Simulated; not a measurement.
# Moving the knobs of a GW run on SrHfO3 (Pm-3m)

Aim: change settings of a G0W0 run on SrHfO3 (Pm-3m) and see what moves.

Method: G0W0 on LDA, plane waves, PAW.

### Step 1. Set-up

It takes space group Pm-3m (No. 221, cubic). Conventional cell: a = 4.114 Å, b = 4.114 Å, c = 4.114 Å, α = 90.00°, β = 90.00°, γ = 90.00°. Sr has 12 O at 2.91 Å nearest. Hf has 6 O at 2.06 Å nearest. O has 2 Hf at 2.06 Å and 4 Sr at 2.91 Å nearest. Farther neighbours and most contacts between anions are not listed.

The cell and positions come from the Crystallography Open Database and are kept as given unless a step says otherwise. Spin-orbit coupling is left out unless a step names it. The default PAW set here is soft_1. Its files were made with PBE; for other functionals the partial waves and projectors stay those of PBE.

### Step 2. The base run: 4×4×4 mesh, 256 empty bands, screening to 138 eV

Now the one-shot GW correction: screening in the RPA, then the self-energy of the levels asked for.

Input file input.yaml:

```yaml
crystal:
  lattice:
    - [4.1138, 0.0, 0.0]
    - [0.0, 4.1138, 0.0]
    - [0.0, 0.0, 4.1138]
  atoms:
    - { symbol: Sr, position: [0.5, 0.5, 0.5] }
    - { symbol: Hf, position: [0.0, 0.0, 0.0] }
    - { symbol: O, position: [0.5, 0.0, 0.0] }
    - { symbol: O, position: [0.0, 0.5, 0.0] }
    - { symbol: O, position: [0.0, 0.0, 0.5] }
kpoints:
  mp_grid: { grid: [4, 4, 4] }
hamiltonian:
  xc: lda
  pseudopotentials: { kind: paw, paw: { folder: "./paw" } }
scf:
  occupations: { method: fixed }
gw:
  n_empty_bands: 256
  ecut_chi: 138
  qp_bands: [v2, c2]
  qp_kpoints: band_edges
  screening: { model: contour_deformation }
```

Started as:

```
> dft run input.yaml --threads 3 --pin off --max-ram 92160MiB --backend cuda --events-out ev --progress --plain --runs-dir out --devices 1 --max-vram 13GiB
```

Numbers of over 12 decimals in the logs are rounded to 6 here.

What it wrote:

```text
Warning: <dir> the record states the generating functional pbe (its physics header spells it `PBE`), which answers neither for hamiltonian.xc's functional nor for the lda family's — results may be inconsistent (PPs are generated against a specific XC)
Warning: <dir> the record states the generating functional pbe (its physics header spells it `PBE`), which answers neither for hamiltonian.xc's functional nor for the lda family's — results may be inconsistent (PPs are generated against a specific XC)
Warning: <dir> the record states the generating functional pbe (its physics header spells it `PBE`), which answers neither for hamiltonian.xc's functional nor for the lda family's — results may be inconsistent (PPs are generated against a specific XC)
GPUs: using 1 of 1 available (devices: 1).
Engine: dft, x86_64-unknown-linux-gnu
Pseudopotentials: kind: paw
Pseudopotential: Sr, paw, valence charge 10, recommended cutoff 420 eV (normal), <dir>
Pseudopotential: Hf, paw, valence charge 26, recommended cutoff 420 eV (normal), <dir>
Pseudopotential: O, paw, valence charge 6, recommended cutoff 420 eV (normal), <dir>
Functional definition: SPW92
  exchange = slater_x
  correlation = pw_c
device memory: the entry about to start is reckoned to put 1.1 GiB on a device that reports 76.0 GiB free (of which the cap on the GPU budget leaves the run 13.0 GiB)
GPU FFT provider: cuFFT
GPU libraries: cuBLAS 13.8.2, cuFFT 12.4.0, cuSOLVER 12.3.4
Crystal: 5 atoms, lattice volume = 69.619 Å³
Basis set: ecut = 420 eV, 1357 PW (Γ)
Bands: 33, of which v1, the nominal top of the filled ones, is band 27 counted from 1 (26 counted from 0)
Symmetry: 48 space group operations
Space group: Pm-3m (ITA 221), of the structure as read, at distance tolerance 4.1e-5 Å
k-points: 10 of 64
Non-local potential: Sr, projectors of the file, l = 0: 3, l = 1: 2, l = 2: 2
Non-local potential: Hf, projectors of the file, l = 0: 3, l = 1: 2, l = 2: 2, l = 3: 3
Non-local potential: O, projectors of the file, l = 0: 2, l = 1: 2, l = 2: 1
PAW form: soft (Blöchl's): semilocal exchange-correlation on the pseudo side does not see the compensation charge
PAW frozen core: Sr, regenerated for the run's functional, and the local potential with it (the file was generated under x = pbe(κ = 0.804, μ = 0.219515), c = pbe(β = 0.066725))
PAW frozen core: Hf, regenerated for the run's functional, and the local potential with it (the file was generated under x = pbe(κ = 0.804, μ = 0.219515), c = pbe(β = 0.066725))
PAW frozen core: O, regenerated for the run's functional, and the local potential with it (the file was generated under x = pbe(κ = 0.804, μ = 0.219515), c = pbe(β = 0.066725))
PAW one-centre angular grid: Sr, 110 points (default); XC on 64 Gauss nodes
[...]
E_paw        = -10506.986606  (= ΣΔE_a)
  E_vpaw       = -253.640357  (= ΣTr[D̂ρ^β])
  E_aug_tail   = 0.002473  (compensation charges beyond the density's cutoff)
  E_ewald      = -5863.927668
  E_core_change = 3.041987  (= ΣΔE_core)
  E_smearing   = -0.000000  (= −TS)
  E_closure    = -0.000000  (closes the sum)
  Σ components = -20597.121635   (vs F -20597.121635, Δ=0.00e0)
--- Band table (eV; the first three rows and the last of 10) ---
  k-point 0: bands = [... 23 lower, 9.0500, 9.8362, 9.8362, 9.8362, 13.6639, 13.6639, 13.6639, 14.5000, ... 2 higher]
  k-point 1: bands = [... 23 lower, 8.5163, 8.6845, 9.6996, 9.6996, 13.9101, 14.9759, 14.9759, 15.5409, ... 2 higher]
  k-point 2: bands = [... 23 lower, 7.9931, 8.3731, 9.6301, 9.6301, 14.2264, 16.4163, 16.5255, 16.5255, ... 2 higher]
  k-point 9: bands = [... 23 lower, 6.5012, 10.0249, 10.0249, 10.0249, 16.1883, 16.1883, 16.1883, 18.1515, ... 2 higher]
--- G₀W₀: contour deformation, 6 samples at zero and on the imaginary axis and 1 off it, 64 q-points, 256 empty bands' worth ---
  eigenvalues of the whole cell's RPA ε∞ on this k-mesh (on a slab, of 1 + 4πα/V) = 4.4426, 4.4426, 4.4426; static W/v taken at q = 0 is 0.225094
  bands read: the sum over 283 bands ends inside a degenerate multiplet in 2 slots, whose members it reads at an even weight; the widest, k=5: bands 283 to 284 (counted from 1) at 1/2 each
  gw.qp_kpoints: band_edges: 7 of 10 stored k-points solved, in 1 pass; an edge of the gap read off the rows below is read off those points alone
    valence top: of the k-points left out ik 6 came nearest to being solved in a further pass, in band 27 (counted from 1, as in the quasiparticle table): it holds the edge there only if its correction is more favourable than any solved in that band by at least 0.515 eV; those differ by 0.102 eV
    conduction bottom: of the k-points left out ik 3 came nearest to being solved in a further pass, in band 28 (counted from 1, as in the quasiparticle table): it holds the edge there only if its correction is more favourable than any solved in that band by at least 1.490 eV; those differ by 0.239 eV
    ik  band        ε_KS         Σx   Σc(E_QP)       V_xc       Z   E_QP_lin       E_QP  E_QP is
     0    26      9.8362   -27.9716     4.5725   -22.7656  0.7624     9.1980     9.2027  root
     0    27      9.8362   -27.9716     4.5725   -22.7656  0.7624     9.1980     9.2027  root
     0    28     13.6639    -9.7614    -4.5499   -15.5334  0.8256    14.8996    14.8860  root
     0    29     13.6639    -9.7614    -4.5499   -15.5334  0.8256    14.8996    14.8860  root
     1    26      9.6996   -27.8594     4.5819   -22.6297  0.7625     9.0468     9.0519  root
     1    27      9.6996   -27.8594     4.5819   -22.6297  0.7625     9.0468     9.0519  root
     1    28     13.9101   -10.0615    -4.6290   -15.9351  0.8232    15.1694    15.1547  root
     1    29     14.9759   -11.3810    -4.5688   -17.2559  0.8089    16.3002    16.2820  root
[...]
9    26     10.0249   -25.6385     4.3410   -20.7402  0.7536     9.4636     9.4675  root
     9    27     10.0249   -25.6385     4.3410   -20.7402  0.7536     9.4636     9.4675  root
     9    28     16.1883    -7.6165    -4.6367   -13.5270  0.8290    17.4787    17.4621  root
     9    29     16.1883    -7.6165    -4.6367   -13.5270  0.8290    17.4787    17.4621  root
[key lines of the parts left out:]
SCF converged after 9 iterations
Free energy (F): -20597.121635 eV
Fermi energy:    10.024861 eV
```

Elapsed: 21 s, on 1 × NVIDIA H100 80GB HBM3 (shared by 6 runs) with 3 threads of AMD EPYC 7R13 (Zen 3), shared host; peak memory 1.2 GiB.

Numbers from this step:

```yaml
bands_summed: 283
rpa_eps_infinity_on_this_mesh_eigenvalues: 4.443, 4.443, 4.443
plane_waves_in_the_screening_matrix: 251
q_points_in_the_mesh: 64
g0w0_gap_on_the_mesh: 5.419 eV
k_of_the_valence_top: -0.5, -0.5, -0.5
k_of_the_conduction_bottom: 0, 0, 0
starting_gap_on_the_mesh: 3.639 eV
z_at_the_valence_top: 0.7536
z_at_the_conduction_bottom: 0.8256
least_direct_g0w0_gap_on_the_computed_points: 5.683 eV
```

The gap on the mesh goes from 3.64 eV to 5.42 eV, a correction of +1.78 eV. Between the two edge states, bare exchange in place of the xc potential would open the gap by 10.67 eV, and correlation takes back 8.89 eV.

### Step 3. Variant: accuracy level

input.yaml: that of step 2 with these lines changed.

```diff
@@ -19,4 +19,4 @@
 gw:
-  n_empty_bands: 256
-  ecut_chi: 138
+  n_empty_bands: 158
+  ecut_chi: 100
   qp_bands: [v2, c2]
@@ -24 +24,2 @@
   screening: { model: contour_deformation }
+accuracy: high
```

What it wrote:

```text
[...]
GPUs: using 1 of 1 available (devices: 1).
[...]
GPU FFT provider: cuFFT
GPU libraries: cuBLAS 13.8.2, cuFFT 12.4.0, cuSOLVER 12.3.4
Crystal: 5 atoms, lattice volume = 69.619 Å³
Basis set: ecut = 420 eV, 1357 PW (Γ)
Bands: 33, of which v1, the nominal top of the filled ones, is band 27 counted from 1 (26 counted from 0)
[... 1 set-up line as in the run before ...]
[...]
k-points: 10 of 64
[...]
GPU buffer pool allocated for 32768 grid points (all kernels)
[...]
SCF iter   1: F=—  HF=-20598.510229 eV  |F-HF|=—  |Δ(HF+E_count)|=         —  Δρ=9.21e-2  dr2=4.90e0  ethr=3.10e-3  ⟨swp⟩=5.1  Hψ=1218  notcnv=0  defer=30
[...]
SCF iter   9: F=-20597.121636 eV  HF=-20597.121636 eV  |F-HF|=4.46e-8  |Δ(HF+E_count)|=   1.84e-8  Δρ=8.74e-6  dr2=6.26e-8  ethr=1.85e-10  ⟨swp⟩=9.9  Hψ=1592  notcnv=0
SCF 1 converged in 9 iterations: F = -20597.121636 eV  dr2 = 6.26e-8
[...]
NSCF: frozen V_eff on 10 k-points
[...]
G₀W₀ screening: q 1/10
[... further progress lines ...]
SCF converged after 9 iterations
Free energy (F): -20597.121636 eV
[...]
Internal energy: -20597.121636 eV  (E = F + TS)
E sigma→0 (E₀):  -20597.121636 eV
Fermi energy:    10.024862 eV
[...]
--- Band table (eV; the first three rows and the last of 10) ---
  k-point 0: bands = [... 23 lower, 9.0500, 9.8362, 9.8362, 9.8362, 13.6639, 13.6639, 13.6639, 14.5000, ... 2 higher]
  k-point 1: bands = [... 23 lower, 8.5163, 8.6845, 9.6996, 9.6996, 13.9101, 14.9759, 14.9759, 15.5409, ... 2 higher]
  k-point 2: bands = [... 23 lower, 7.9931, 8.3731, 9.6301, 9.6301, 14.2264, 16.4163, 16.5255, 16.5255, ... 2 higher]
  k-point 9: bands = [... 23 lower, 6.5012, 10.0249, 10.0249, 10.0249, 16.1883, 16.1883, 16.1883, 18.1515, ... 2 higher]
[...]
0    26      9.8362   -27.9716     4.7270   -22.7656  0.7651     9.3545     9.3572  root
     0    27      9.8362   -27.9716     4.7270   -22.7656  0.7651     9.3545     9.3572  root
     0    28     13.6639    -9.7614    -4.4393   -15.5334  0.8264    15.0130    14.9966  root
     0    29     13.6639    -9.7614    -4.4393   -15.5334  0.8264    15.0130    14.9966  root
     1    26      9.6996   -27.8594     4.7362   -22.6297  0.7651     9.2032     9.2061  root
     1    27      9.6996   -27.8594     4.7362   -22.6297  0.7651     9.2032     9.2061  root
     1    28     13.9101   -10.0615    -4.5151   -15.9351  0.8241    15.2862    15.2686  root
     1    29     14.9759   -11.3810    -4.4378   -17.2559  0.8103    16.4353    16.4131  root
[...]
9    26     10.0249   -25.6385     4.4934   -20.7402  0.7569     9.6180     9.6199  root
     9    27     10.0249   -25.6385     4.4934   -20.7402  0.7569     9.6180     9.6199  root
     9    28     16.1883    -7.6165    -4.5429   -13.5270  0.8300    17.5752    17.5558  root
     9    29     16.1883    -7.6165    -4.5429   -13.5270  0.8300    17.5752    17.5558  root
```

The job ended after 20 s (1 × NVIDIA H100 80GB HBM3 (shared by 6 runs) with 3 threads; peak memory 1.1 GiB).

The G0W0 gap on the mesh is 5.377 eV.

Against the base:

```
              setting  base  variant
          empty bands   256      158
screening cutoff (eV)   138      100
             accuracy     -     high
```

```
                                    quantity  variant   base
                    starting gap on the mesh    3.639  3.639
                        G0W0 gap on the mesh    5.377  5.419
least direct G0W0 gap on the computed points    5.639  5.683
                        Z at the valence top    0.757  0.754
                  Z at the conduction bottom    0.826  0.826
```

### Step 4. Outcome

```yaml
base: 5.42 eV, 21 s
accuracy_level: 5.38 eV, 20 s
```

In words: Accuracy level: the gap moves by −0.04 eV. The variant differs from the base in empty bands, screening cutoff and accuracy together, so the change can't be laid to one of them. All runs here use a coarse mesh and modest cutoffs; they test settings and are not final values. The 4×4×4 mesh is coarse for this cell (its supercell is 16 Å along the shortest edge). The RPA ε∞ on it, from the LDA start, is 4.44; such meshes misread the long-range screening, most where the gap is narrow. This is the ideal cubic cell; many perovskites, halides above all, are cubic only on average, and local tilts or off-centring can widen the gap. The many-body steps are scalar-relativistic: spin-orbit coupling is not in them.

[Paths, hosts, dates, memory and timing lines, banners, echoed tables and standing remarks are left out of the program output.]

[Logs are printed without paths, hosts, clocks, repeated set-up lines and the standing remarks that a program may print on its own settings, such as how far it seeks lower states.]

[Runs of the session that timed out or met a known fault of the program may be left out.]

[Cells called generated may have been cut or substituted from an entry of the Crystallography Open Database or the Materials Project.]

[Hosts, paths, dates, database ids (printed as entryN), source tags and the programs' standing remarks are cut or masked in the printed files.]
